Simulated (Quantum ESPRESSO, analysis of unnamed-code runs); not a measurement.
# Calculated records

**Vibrations at H_i in LiCl (Fm-3m) from displaced atoms (Quantum ESPRESSO)**

The cell holds 65 atoms: 32 Li, 32 Cl and 1 H. Cell: a = 10.296 Å, b = 10.296 Å, c = 10.296 Å, α = 90.0°, β = 90.0°, γ = 90.0°. It derives from LiCl. Nearest the centre at fractional (0.375, 0.500, 0.500): Cl31 at 1.13 Å, H65 at 1.25 Å, Li57 at 1.61 Å, Cl61 at 2.60 Å, Cl46 at 2.88 Å, Cl62 at 2.88 Å, Cl53 at 2.92 Å, Li12 at 2.99 Å. The cell carries charge +1.

| Quantity | Value |
| --- | --- |
| method | Quantum ESPRESSO plane-wave DFT, PBE, GBRV 1.5 PBE potentials; relaxation of all atoms of a defect supercell at fixed charge in a uniform background (and 2 further levels or steps) |
| program | Quantum ESPRESSO 7.5 and analysis of the unnamed code runs 0.2.0 |
| settings of one run | cutoff 612.256 eV, 168 bands, valence Li: 3.0, Cl: 7.0, H: 1.0 e, potential kinds Li: us, Cl: us, H: us |
| cost | 31 runs, 66 min in all on 4 MPI ranks of Arm Neoverse V1, shared host (the runs of this entry) |
| notes | The cell carries charge +1 in a uniform background. The program’s warnings: negative rho. Limits: harmonic modes at zero temperature, one cell at the zone centre, and PBE’s own bond lengths, which move frequencies by a few per cent; hydrogen in a bridge or a short hydrogen bond is strongly anharmonic, and modes on the outer displaced atoms depend on the cut. |
| atoms displaced | 5 |
| highest modes | 958, 950, 718, 339 cm⁻¹ |
| highest mode lies on | H65, share 0.98 |

The highest mode lies at 958 cm⁻¹, with a share of 0.98 on H65. In the relaxed cell the nearest neighbours of H65 are Cl61 at 1.56 Å, Cl31 at 1.56 Å and Li57 at 2.22 Å.

[Hosts, paths, dates, database ids (printed as entryN), source tags and the programs' standing remarks are cut or masked in the printed files.]
